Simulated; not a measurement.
# Cost against accuracy in the optics of GaP, part 2 of 2

Settings are changed, step by step, from a base run on GaP.

DFT, PBE, plane-wave PAW, default files, scalar-relativistic, independent-particle optical response without local fields.

So far, electronic dielectric constant ε∞, mean over x, y and z (by symmetry where fewer were run): step 2 (spectrum) 10.9.

In doubt: masses and optical values from hybrid runs of this build are listed as unsure, which bears on optical spectra.

### Step 6. Functional r2SCAN

The geometry of step 2 again, with the functional and the cutoff changed.

One rung up from the GGA: a meta-GGA.

This step: DFT, r2SCAN, plane-wave PAW, default files, scalar-relativistic, independent-particle optical response without local fields.

input.yaml reads:

```yaml
crystal:
  lattice:
    - [0.0, 2.72525, 2.72525]
    - [2.72525, 0.0, 2.72525]
    - [2.72525, 2.72525, 0.0]
  atoms:
    - { symbol: Ga, position: [0.0, 0.0, 0.0] }
    - { symbol: P, position: [0.75, 0.75, 0.75] }
kpoints:
  mp_grid: { grid: [7, 7, 7] }
scf:
  occupations: { method: fixed }
hamiltonian:
  xc: r2scan
  pseudopotentials: { kind: paw }
output:
  optics:
    e_range: [0, 20]
    de: 0.05
    sigma: 0.15
    nscf_kmesh: { grid: [8, 8, 8] }
    bands: { spectra_wanted_up_to: 20 }
```

Total energies of two functionals don't compare. The cutoff isn't typed and follows the default for these files.

Command:

```bash
$ dft run input.yaml --threads 4 --pin off --max-ram 8192MiB --backend cpu --events-out ev --progress --plain --runs-dir out
```

Numbers of over 12 decimals in the logs are rounded to 6 here.

The log of the run:

```text
[...]
Crystal: 2 atoms, lattice volume = 40.481 Å³
Basis set: ecut = 500 eV, 965 PW (Γ), exchange–correlation on 120×120×120 points (64 copies of the dense FFT grid, shifted against one another)
Bands: 13, of which v1, the nominal top of the filled ones, is band 9 counted from 1 (8 counted from 0)
[...]
k-points: 20 of 343 (time reversal used)
[...]
SCF 1 converged in 9 iterations: F = -4550.479722 eV  dr2 = 2.68e-12
[...]
SCF converged after 9 iterations
Free energy (F): -4550.479722 eV
[...]
Fermi energy:    6.901213 eV
[...]
(head of the table of spectra)
# eps_inf(xx yy zz) = 9.545801 9.545801 9.545801
# eps_inf_bands = all
# eps_inf_summed_bands(xx yy zz) = 9.500718 9.500718 9.500718
# eps_inf_completed(xx yy zz) = 9.545801 9.545801 9.545801
# k_sum = mesh_cells
# eps2_relative_error = 0.0033
# eps_inf_relative_error = 0.0037
# f_sum_n_eff(xx yy zz) = 9.143334 9.143334 9.143334 of n_electrons = 18.000000
# f_sum_n_eff_momentum_only(xx yy zz) = 8.488083 8.488083 8.488083
# n_bands = 30
# n_bands_set_by = photon_energy
# valid_up_to_ev = 30.561166
# evaluated_top_ev = 50.250000
# all_electron_strengths = true
# band_completion = completed
# lanczos_steps = 8
# wanted_up_to_ev = 20.000000
# change_inside_cells = 0.0003 (estimated)
```

It took 5.5 s on 4 threads of AMD EPYC 7R13 (Zen 3), shared host; peak memory 0.73 GiB.

Read-outs, printed or worked out from the files:

| Property | Result |
| --- | --- |
| electronic dielectric constant ε∞, mean over x, y and z (by symmetry where fewer were run) | 9.546 |
| absorption onset, first axis (α over 10⁴ cm⁻¹, or the direct gap if that lies higher) | 2.431 eV |
| main peak of Im epsilon, first axis | 4.866 eV |
| centre of weight of the strongest loss peak in the window | 16.56 eV |
| photocurrent from vertical transitions in a film 500 nm thick on a perfect mirror (two passes), AM1.5G, no front reflection, all carriers collected | 6.996 mA/cm² |
| least direct gap on the mesh | 2.365 eV |
| spectra valid up to | 30.56 eV |
| program's estimate of the k-sum error in Im epsilon | 0.33 % |
| electrons in the f-sum | 9.143 |

The Im ε has structure finer than the step of the table below, so its rows give means over 1 eV, whole bins alone (the curve runs from 0 to 20 eV). Peaks (eV: height): base run 4.5: 37.3; functional r2SCAN 4.8: 35.1.

The runs together. The Im ε by photon energy; means over each step:

| photon energy (eV) | base run | functional r2SCAN |
| --- | --- | --- |
| 1 | 0 | 0 |
| 2 | 0.660 | 0.0539 |
| 3 | 9.89 | 4.67 |
| 4 | 19.8 | 12.8 |
| 5 | 17.9 | 22.8 |
| 6 | 10.1 | 11.7 |
| 7 | 4.72 | 6.16 |
| 8 | 2.71 | 3.28 |
| 9 | 2.16 | 2.43 |
| 10 | 1.42 | 1.69 |
| 11 | 0.905 | 1.16 |
| 12 | 0.611 | 0.748 |
| 13 | 0.437 | 0.541 |
| 14 | 0.323 | 0.384 |
| 15 | 0.226 | 0.297 |
| 16 | 0.191 | 0.205 |
| 17 | 0.231 | 0.198 |
| 18 | 0.192 | 0.232 |
| 19 | 0.225 | 0.187 |

ε∞ goes from 10.9 to 9.55, the least direct gap goes from 1.83 to 2.37 eV, the onset goes from 1.91 to 2.43 eV and the main peak goes from 4.48 to 4.87 eV, at 1.5 times the base run's time.

### Step 7. Static response with local fields, r2SCAN

A static field by perturbation theory: the induced potential is included, and the Born charges come with it.

This step: DFT, r2SCAN, plane-wave PAW, default files, scalar-relativistic, static field response by perturbation theory with local fields.

input.yaml, the sections that differ from step 6:

```yaml
dielectric: {}
# crystal, kpoints, scf, hamiltonian: as in step 6
# output: removed
```

The log of the run:

```text
[...]
Crystal: 2 atoms, lattice volume = 40.481 Å³
Basis set: ecut = 500 eV, 965 PW (Γ), exchange–correlation on 120×120×120 points (64 copies of the dense FFT grid, shifted against one another)
Bands: 13, of which v1, the nominal top of the filled ones, is band 9 counted from 1 (8 counted from 0)
[...]
k-points: 64 of 343 (irreducible under 4 space group operations, time reversal used)
[...]
SCF 1 converged in 8 iterations: F = -4550.479722 eV  dr2 = 2.27e-11
[...]
DFPT response loops at Γ: preconditioner auto → none (the input reference at scf.mixing.eps_inf says where Resta's filter doesn't serve); β = 0.50; Broyden in place of MSR1
[...]
Bands: 10, of which v1, the nominal top of the filled ones, is band 9 counted from 1 (8 counted from 0)
k-points: 60 of 512 (irreducible under 6 space group operations, time reversal used)
[...]
SCF 1 converged in 4 iterations: F = -4550.482297 eV  dr2 = 1.42e-8
[...]
SCF converged after 8 iterations
Free energy (F): -4550.479722 eV
[...]
Fermi energy:    6.901215 eV
[...]
ε∞ (high-frequency dielectric tensor):
[...]
solved inside a basis spanned on kpoints, on 8×8×8 k-points, its susceptibility summed on 12×12×12: ε∞ is read to err by 2.8e-2, Z* by 1.4e-2 e (field_mesh: kpoints solves on kpoints); Z* is corrected for what the basis lacks
```

Wall time 17 s (4 threads); peak memory 0.92 GiB.

Numbers from this step:

```
electronic dielectric constant ε∞, mean over x, y and z (by symmetry where fewer were run) : 9.361
```

ε∞ with local fields:

```
9.36 0.00 0.00
0.00 9.36 0.00
0.00 0.00 9.36
```

Diagonal elements. Born, by row:

```csv
atom,Z*xx (e),Z*yy (e),Z*zz (e)
Ga1,2.147,2.147,2.147
P2,-2.147,-2.147,-2.147
```

The ε∞ with local fields is isotropic, 9.36.

### Step 8. Runs side by side

Missteps, static runs and runs along another axis are left out of this table.

Times are for 4 threads of AMD EPYC 7R13 (Zen 3), shared host. The series side by side:

| no. | run | electronic dielectric constant ε∞, mean over x, y and z (by symmetry where fewer were run) | least direct gap on the mesh (eV) | time | memory (GiB) |
| --- | --- | --- | --- | --- | --- |
| 1 | spectrum | 10.90 | 1.828 | 3.5 s | 0.61 |
| 2 | base functional on a coarse mesh, 7×7×7 (k not converged) | 12.28 | 1.825 | 1.1 s | 0.42 |
| 3 | hybrid HSE06 (k not converged) | 8.795 | 2.813 | 2.4 min | 0.97 |
| 4 | functional LDA | 11.63 | 1.608 | 3.5 s | 0.62 |
| 5 | functional r2SCAN | 9.546 | 2.365 | 5.5 s | 0.73 |

### Step 9. Results

```yaml
electronic_dielectric_constant_eps_infinity_mean_over_x_y_and_z_by_symmetry_where_fewer_were_run_independent_particles: 10.9
absorption_onset_first_axis_alpha_over_1e4_cm_minus1_or_the_direct_gap_if_that_lies_higher: 1.91 eV
main_peak_of_im_epsilon_first_axis: 4.48 eV
centre_of_weight_of_the_strongest_loss_peak_in_the_window_first_axis: 16.0 eV
photocurrent_from_vertical_transitions_in_a_film_500_nm_thick_on_a_perfect_mirror_two_passes_am1p5g_no_front_reflection_all_carriers_collected: 16.7 mA/cm²
electronic_dielectric_constant_eps_infinity_mean_over_x_y_and_z_by_symmetry_where_fewer_were_run_static_response_with_local_fields_r2scan: 9.36
```

ε∞ moves most in “hybrid HSE06, against base functional on a coarse mesh, 7×7×7” (-28 %), “functional r2SCAN” (-12 %) and “functional LDA” (+7 %). The absorption coefficient passes 10⁴ cm⁻¹ at 1.91 eV, inside the visible range. Across the runs of step 8 the electronic dielectric constant ε∞, mean over x, y and z (by symmetry where fewer were run) runs from 8.79 (hybrid HSE06 (k not converged)) to 12.3 (base functional on a coarse mesh, 7×7×7 (k not converged)), while the wall time spans a factor of 123. In the base spectrum excitons and phonon-assisted transitions are missing, and so are local fields; PBE gaps are as a rule too small, which pulls the onset down and ε∞ up. In the base run ε includes the program's bounded estimate of what the bands above those summed add.

[Logs are printed without paths, hosts, clocks, repeated set-up lines and the standing remarks that a program may print on its own settings, such as how far it seeks lower states.]

[Hosts, paths, dates, database ids (printed as entryN), source tags and the programs' standing remarks are cut or masked in the printed files.]
